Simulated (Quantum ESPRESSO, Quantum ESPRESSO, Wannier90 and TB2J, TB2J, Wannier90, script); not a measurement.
# MnS: a test of exchange couplings that could not be completed

Aim: exchange couplings of MnS from a Wannier model, and a test of them on the energies of other orders.

Main program and level: Quantum ESPRESSO, Wannier90 and TB2J; PBE with U = 4 eV on Mn, plane waves, collinear spins.

Report form: the programs' logs are mostly left out.

### Step 1. The starting structure

The structure is trigonal, space group R-3m (No. 166). The conventional cell has a = 3.660 Å, b = 3.660 Å, c = 8.913 Å, α = 90.00°, β = 90.00°, γ = 120.00°. Mn has 6 S at 2.58 Å nearest. Nearest to S lie 6 Mn at 2.58 Å. Farther neighbours and most contacts between anions are not listed.

The cell is taken from the Materials Project. The cell comes from a database of computed structures and need not be a phase that has been made.

### Step 2. The magnetic state

Isotropic couplings come from the two spin channels of a collinear state, so this run has no spin–orbit coupling. It also sets the energy scale for the windows.

Starting order: parallel moments.

The input, scf.in:

```
&control
  calculation = 'scf', prefix = 'w', outdir = './tmp', pseudo_dir = './pseudo'
/
&system
  ibrav = 0, nat = 4, ntyp = 2
  ecutwfc = 72
  occupations = 'smearing', smearing = 'fd', degauss = 0.003675
  nbnd = 31
  nspin = 2
  starting_magnetization(1) = 0.450
/
&electrons
  conv_thr = 1e-09, mixing_beta = 0.4, mixing_mode = 'plain', electron_maxstep = 100
/
CELL_PARAMETERS angstrom
 1.82999601 1.05654869 5.94184056
 -1.82999601 1.05654869 5.94184056
 0.00000000 -2.11309738 5.94184056
ATOMIC_SPECIES
 Mn 1.0 Mn.upf
 S 1.0 S.upf
ATOMIC_POSITIONS crystal
 Mn 0.00000000 0.00000000 0.00000000
 Mn 0.50000000 0.50000000 0.50000000
 S 0.74999955 0.74999955 0.74999955
 S 0.25000045 0.25000045 0.25000045
K_POINTS automatic
 6 6 6 0 0 0
HUBBARD ortho-atomic
 U Mn-3d 4.0
```

Launch:

```
$ OMP_NUM_THREADS=1 mpirun -n 4 pw.x -nk 4 -in scf.in > scf.out
```

The job ended after 2.2 min (4 MPI ranks of Arm Neoverse V1, shared host).

This step gave:

```
Fermi energy           : 11.06 eV
magnetization          : 10 μB
absolute magnetization : 10 μB
```

Spin moment in the sphere by atom:

| atom | spin moment in the sphere (μB) |
| --- | --- |
| Mn1 | 4.49 |
| Mn2 | 4.49 |
| S3 | 0.12 |
| S4 | 0.12 |

The run ends ferromagnetic, in the typed pattern.

### Step 3. States on the Wannier mesh

This interface needs every point of a uniform mesh, without symmetry, and many empty states for the outer window.

The input, nscf.in:

```
&control
  calculation = 'nscf', prefix = 'w', outdir = './tmp', pseudo_dir = './pseudo', verbosity = 'low'
/
&system
  ibrav = 0, nat = 4, ntyp = 2
  ecutwfc = 72
  occupations = 'smearing', smearing = 'fd', degauss = 0.003675
  nbnd = 40
  nspin = 2
  starting_magnetization(1) = 0.450
  nosym = .true., noinv = .true.
/
&electrons
  conv_thr = 1e-09, mixing_beta = 0.4, mixing_mode = 'plain', electron_maxstep = 100, diago_full_acc = .true.
/
CELL_PARAMETERS angstrom
 1.82999601 1.05654869 5.94184056
 -1.82999601 1.05654869 5.94184056
 0.00000000 -2.11309738 5.94184056
ATOMIC_SPECIES
 Mn 1.0 Mn.upf
 S 1.0 S.upf
ATOMIC_POSITIONS crystal
 Mn 0.00000000 0.00000000 0.00000000
 Mn 0.50000000 0.50000000 0.50000000
 S 0.74999955 0.74999955 0.74999955
 S 0.25000045 0.25000045 0.25000045
K_POINTS crystal
64
 0.0000000000 0.0000000000 0.0000000000 0.01562500
 0.0000000000 0.0000000000 0.2500000000 0.01562500
 0.0000000000 0.0000000000 0.5000000000 0.01562500
 ... (the rest of the uniform mesh)
HUBBARD ortho-atomic
 U Mn-3d 4.0
```

Launch:

```
$ OMP_NUM_THREADS=1 mpirun -n 4 pw.x -nk 4 -in nscf.in > nscf.out
```

Elapsed: 4.5 min, on 4 MPI ranks; 18 min of CPU time.

### Step 4. The interface to Wannier90, spin up

Overlaps and projections are written for Wannier90; the same call with spin_component = 'down' serves the other channel.

The input, pw2wan.in:

```
&inputpp
  outdir = './tmp', prefix = 'w', seedname = 'w_up'
  write_mmn = .true., write_amn = .true., spin_component = 'up'
/
```

Launch:

```
$ OMP_NUM_THREADS=1 mpirun -n 4 pw2wannier90.x -in pw2wan.in > pw2wannier90_up.out
```

Run time: 29 s. Hardware: 4 MPI ranks; 1.9 min of CPU time.

### Step 5. Wannier90, spin up

The subspace is chosen for smoothness across the zone with the frozen states kept; with no localisation steps the functions are the projections of the trial orbitals on that subspace.

The input, w_up.win:

```
num_wann = 20
num_bands = 32
exclude_bands = 1-8
dis_win_max = 21.94
dis_froz_max = 13.06
dis_num_iter = 100
dis_conv_tol = 1e-7
dis_mix_ratio = 0.8
num_iter = 0
conv_tol = 1e-6
conv_window = 4
num_print_cycles = 50
guiding_centres = true
write_hr = true
write_xyz = true
begin projections
f=0.000000,0.000000,0.000000:s;d
f=0.500000,0.500000,0.500000:s;d
f=0.750000,0.750000,0.750000:s;p
f=0.250000,0.250000,0.250000:s;p
end projections
begin unit_cell_cart
ang
 1.82999601 1.05654869 5.94184056
 -1.82999601 1.05654869 5.94184056
 0.00000000 -2.11309738 5.94184056
end unit_cell_cart
begin atoms_frac
Mn 0.00000000 0.00000000 0.00000000
Mn 0.50000000 0.50000000 0.50000000
S 0.74999955 0.74999955 0.74999955
S 0.25000045 0.25000045 0.25000045
end atoms_frac
mp_grid = 4 4 4
begin kpoints
 0.0000000000 0.0000000000 0.0000000000
 0.0000000000 0.0000000000 0.2500000000
 0.0000000000 0.0000000000 0.5000000000
 ... (the rest of the uniform mesh)
end kpoints
```

Launch:

```
$ OMP_NUM_THREADS=1 mpirun -n 4 wannier90.x w_up > wannier90_up.out
```

Read from the output:

- gauge-invariant spread: 19.77 Å²
- diagonal spread: 0 Å²
- off-diagonal spread: 5.931 Å²
- total spread: 25.70 Å²

Interpolated by postw90 (geninterp) along a path through the zone, the model misses the run's bands near the Fermi energy by 42 meV r.m.s. (205 meV at most).

### Step 6. Wannier90, spin down

w_dn.win is the same file as w_up.win; the overlaps are those of the other spin channel.

Launch:

```
$ OMP_NUM_THREADS=1 mpirun -n 4 wannier90.x w_dn > wannier90_dn.out
```

Read from the output:

| Item | Value |
| --- | --- |
| gauge-invariant spread | 22.38 Å² |
| diagonal spread | 0 Å² |
| off-diagonal spread | 6.322 Å² |
| total spread | 28.70 Å² |

Interpolated by postw90 (geninterp) along a path through the zone, the model misses the run's bands near the Fermi energy by 16 meV r.m.s. (28 meV at most).

### Step 7. Couplings by TB2J

Launch:

```
$ OMP_NUM_THREADS=1 wann2J.py --posfile POSCAR --efermi 11.0615 --kmesh 7 7 7 --elements Mn --prefix_up w_up --prefix_down w_dn --emin -16.1 --nz 60 --rcut 8 --np 1 --output_path TB2J_results > tb2j.out
```

The first shells as TB2J gives them (meV; mean, least and largest), not tested:

| pair | distance (Å) | pairs | mean | least | largest |
| --- | --- | --- | --- | --- | --- |
| Mn-Mn | 3.646 | 12 | -1.13 | -1.23 | -0.986 |
| Mn-Mn | 3.660 | 12 | -0.941 | -0.981 | -0.917 |
| Mn-Mn | 5.166 | 12 | -3.51 | -3.59 | -3.36 |
| Mn-Mn | 6.306 | 12 | -0.0835 | -0.0927 | -0.0738 |
| Mn-Mn | 6.331 | 24 | -0.0713 | -0.0798 | -0.0658 |

### Step 8. Order ferro ++

The input, order.in:

```
&control
  calculation = 'scf', prefix = 'w', outdir = './tmp', pseudo_dir = './pseudo'
/
&system
  ibrav = 0, nat = 4, ntyp = 2
  ecutwfc = 72
  occupations = 'smearing', smearing = 'fd', degauss = 0.003675
  nspin = 2
  starting_magnetization(1) = 0.450
/
&electrons
  conv_thr = 1e-07, mixing_beta = 0.25, mixing_mode = 'local-TF', electron_maxstep = 100
/
CELL_PARAMETERS angstrom
 1.82999601 1.05654869 5.94184056
 -1.82999601 1.05654869 5.94184056
 0.00000000 -2.11309738 5.94184056
ATOMIC_SPECIES
 Mn 1.0 Mn.upf
 S 1.0 S.upf
ATOMIC_POSITIONS crystal
 Mn 0.00000000 0.00000000 0.00000000
 Mn 0.50000000 0.50000000 0.50000000
 S 0.74999955 0.74999955 0.74999955
 S 0.25000045 0.25000045 0.25000045
K_POINTS automatic
 10 10 10 0 0 0
HUBBARD ortho-atomic
 U Mn-3d 4.0
```

Launch:

```
$ OMP_NUM_THREADS=1 mpirun -n 4 pw.x -nk 4 -in order.in > order.out
```

Wall time 15 min (4 MPI ranks).

The run ends ferromagnetic, with a largest moment of 4.02 μB and 0.559 eV an atom from the first run.

### Step 9. Order antiferro +−

order.in, as its differences from that of step 8:

```diff
@@ -4,3 +4,3 @@
 &system
-  ibrav = 0, nat = 4, ntyp = 2
+  ibrav = 0, nat = 4, ntyp = 3
   ecutwfc = 72
@@ -9,2 +9,3 @@
   starting_magnetization(1) = 0.450
+  starting_magnetization(2) = -0.450
 /
@@ -18,7 +19,8 @@
 ATOMIC_SPECIES
- Mn 1.0 Mn.upf
+ Mn1 1.0 Mn.upf
+ Mn2 1.0 Mn.upf
  S 1.0 S.upf
 ATOMIC_POSITIONS crystal
- Mn 0.00000000 0.00000000 0.00000000
- Mn 0.50000000 0.50000000 0.50000000
+ Mn1 0.00000000 0.00000000 0.00000000
+ Mn2 0.50000000 0.50000000 0.50000000
  S 0.74999955 0.74999955 0.74999955
@@ -28,2 +30,3 @@
 HUBBARD ortho-atomic
- U Mn-3d 4.0
+ U Mn1-3d 4.0
+ U Mn2-3d 4.0
```

Elapsed: 9.1 min, on 4 MPI ranks.

The run ends antiferromagnetic, with a largest moment of 4.40 μB and -0.035 eV an atom from the first run.

### Step 10. Order antiferro q=(0,1/2,1/2) +−−+

order.in, as its differences from that of step 9:

```diff
@@ -4,3 +4,3 @@
 &system
-  ibrav = 0, nat = 4, ntyp = 3
+  ibrav = 0, nat = 8, ntyp = 3
   ecutwfc = 72
@@ -16,4 +16,4 @@
  1.82999601 1.05654869 5.94184056
- -1.82999601 1.05654869 5.94184056
- 0.00000000 -2.11309738 5.94184056
+ -3.65999203 2.11309738 11.88368111
+ -1.82999601 -1.05654869 11.88368111
 ATOMIC_SPECIES
@@ -24,5 +24,9 @@
  Mn1 0.00000000 0.00000000 0.00000000
- Mn2 0.50000000 0.50000000 0.50000000
- S 0.74999955 0.74999955 0.74999955
- S 0.25000045 0.25000045 0.25000045
+ Mn2 0.00000000 0.50000000 0.00000000
+ Mn2 0.50000000 0.00000000 0.50000000
+ Mn1 0.50000000 0.50000000 0.50000000
+ S 0.74999955 0.00000000 0.74999955
+ S 0.74999955 0.50000000 0.74999955
+ S 0.25000045 0.00000000 0.25000045
+ S 0.25000045 0.50000000 0.25000045
 K_POINTS automatic
```

The job ended after 38 min (4 MPI ranks).

The run was cut off at its time limit.

### Step 11. What came out

- test of the couplings: not completed

In words: The rerun of the first order ended in another state than the one about which the couplings were taken, so the energies have no common zero.

[Logs and program files are shortened in this print: banners, set-up blocks, solver, clock and traceback lines can be left out without a mark of their own.]

[Logs are printed without paths, hosts, clocks, repeated set-up lines and the standing remarks that a program may print on its own settings, such as how far it seeks lower states.]

[Hosts, paths, dates, database ids (printed as entryN), source tags and the programs' standing remarks are cut or masked in the printed files.]

[Where a cell is said to come from a database of computed structures, the database is the Materials Project.]

[Lattice constants of own cells that a recipe calls measured were typed without a cited source.]
